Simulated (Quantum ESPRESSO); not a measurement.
Entries from a set of simulations; values are calculated unless marked as measured.

**Li2O (Fm-3m): from the cell to the phonon bands**

The structure is cubic, space group Fm-3m (No. 225). The conventional cell has a = 4.622 Å, b = 4.622 Å, c = 4.622 Å, α = 90.00°, β = 90.00°, γ = 90.00°. Nearest to Li lie 4 O at 2.00 Å. O has 8 Li at 2.00 Å nearest. Farther neighbours and most contacts between anions are not listed.

```
CELL_PARAMETERS angstrom
-2.31123 0.00000 2.31123
0.00000 2.31123 2.31123
-2.31123 2.31123 0.00000
ATOMIC_POSITIONS crystal
Li 0.75000 0.75000 0.75000
Li 0.25000 0.25000 0.25000
O 0.00000 0.00000 0.00000
```

| Quantity | Value |
| --- | --- |
| method | DFT PBE, scalar-relativistic, plane waves, PseudoDojo norm-conserving pseudopotentials |
| program | Quantum ESPRESSO 7.5 |
| settings of one run | cutoff 92 Ry, 8×8×8 k-mesh, fixed occupations, response threshold 1.00e-18, field response on, 4×4×4 q-mesh |
| notes | These are harmonic frequencies at zero temperature: anharmonic shifts and linewidths and thermal expansion are left out. |
| space group after relaxation | Fm-3m |
| volume per atom | 8.23 Å³ |
| gap on the k-mesh | 5.00 eV |
| highest optical zone-centre mode (no LO-TO term) | 521.8 cm⁻¹ |
| lowest optical zone-centre mode | 425.8 cm⁻¹ |
| highest mode moved by the LO-TO term | 696.1 cm⁻¹ |
| mean high-frequency dielectric constant | 2.90 |
| largest Born charge in size (third of the trace) | 1.81 e |
| mean static dielectric constant | 7.76 |
| q mesh | 4×4×4 |
| lowest mode on the q mesh (acoustic ones at the zone centre apart) | 173.9 cm⁻¹ |
| zero-point energy per atom | 78.4 meV |
| heat capacity at 300 K | 17.8 J/(mol atoms K) |
| vibrational entropy at 300 K | 13.0 J/(mol atoms K) |
| imaginary modes on the q mesh | none |

Li2O (Fm-3m) is dynamically stable on the 4×4×4 mesh; its spectrum reaches 716 cm⁻¹. At the PBE level the optical modes of Li2O (Fm-3m) at the zone centre (no LO-TO term) run from 426 to 522 cm⁻¹.

Wall times in the study that this comes from, which may hold more runs than are used here (PBE, Li2O, 3 atoms), on shared hosts:

| program | run | k-mesh | cutoff | q-mesh | hardware | runs | wall time |
| --- | --- | --- | --- | --- | --- | --- | --- |
| Quantum ESPRESSO's pw.x | SCF | 6×6×6 | 92 Ry | – | 4 MPI ranks of Arm Neoverse V1 | 1 | 2.3 s |
| Quantum ESPRESSO's pw.x | cell relaxation | 8×8×8 | 110 Ry | – | 4 MPI ranks of Arm Neoverse V1 | 1 | 24 s |
| Quantum ESPRESSO's pw.x | SCF | 8×8×8 | 92 Ry | – | 4 MPI ranks of Arm Neoverse V1 | 5 | 4.5 to 26 s each |
| Quantum ESPRESSO's ph.x | phonons by linear response | 8×8×8 | 92 Ry | 4×4×4 | 4 MPI ranks of Arm Neoverse V1 | 1 | 30 min |
| Quantum ESPRESSO's q2r.x | real-space force constants | 8×8×8 | 92 Ry | 4×4×4 | 1 thread of Arm Neoverse V1 | 1 | 0.5 s |
| Quantum ESPRESSO's matdyn.x | phonon dispersion | 8×8×8 | 92 Ry | 4×4×4 | 1 thread of Arm Neoverse V1 | 2 | 0.5 to 0.51 s each |
| Quantum ESPRESSO's matdyn.x | phonon density of states | 8×8×8 | 92 Ry | 4×4×4 | 1 thread of Arm Neoverse V1 | 1 | 19 s |
| Quantum ESPRESSO's dynmat.x | zone-centre modes, IR and Raman | 8×8×8 | 92 Ry | – | 1 thread of Arm Neoverse V1 | 3 | 0.45 s each |
| Quantum ESPRESSO's dynmat.x | zone-centre modes, IR and Raman (altered settings) | 8×8×8 | 92 Ry | – | 1 thread of Arm Neoverse V1 | 1 | 0.45 s |
| Quantum ESPRESSO's ph.x | phonons by linear response | 8×8×8 | 92 Ry | – | 4 MPI ranks of Arm Neoverse V1 | 2 | 73 to 77 s each |

Each time is that of one step. Some steps read the files of earlier runs, which need not all be listed here.

[Host names and launcher messages were left out of these logs when they were recorded.]

[Logs are printed without paths, hosts, clocks, repeated set-up lines and the standing remarks that a program may print on its own settings, such as how far it seeks lower states.]

[Hosts, paths, dates, database ids (printed as entryN), source tags and the programs' standing remarks are cut or masked in the printed files.]
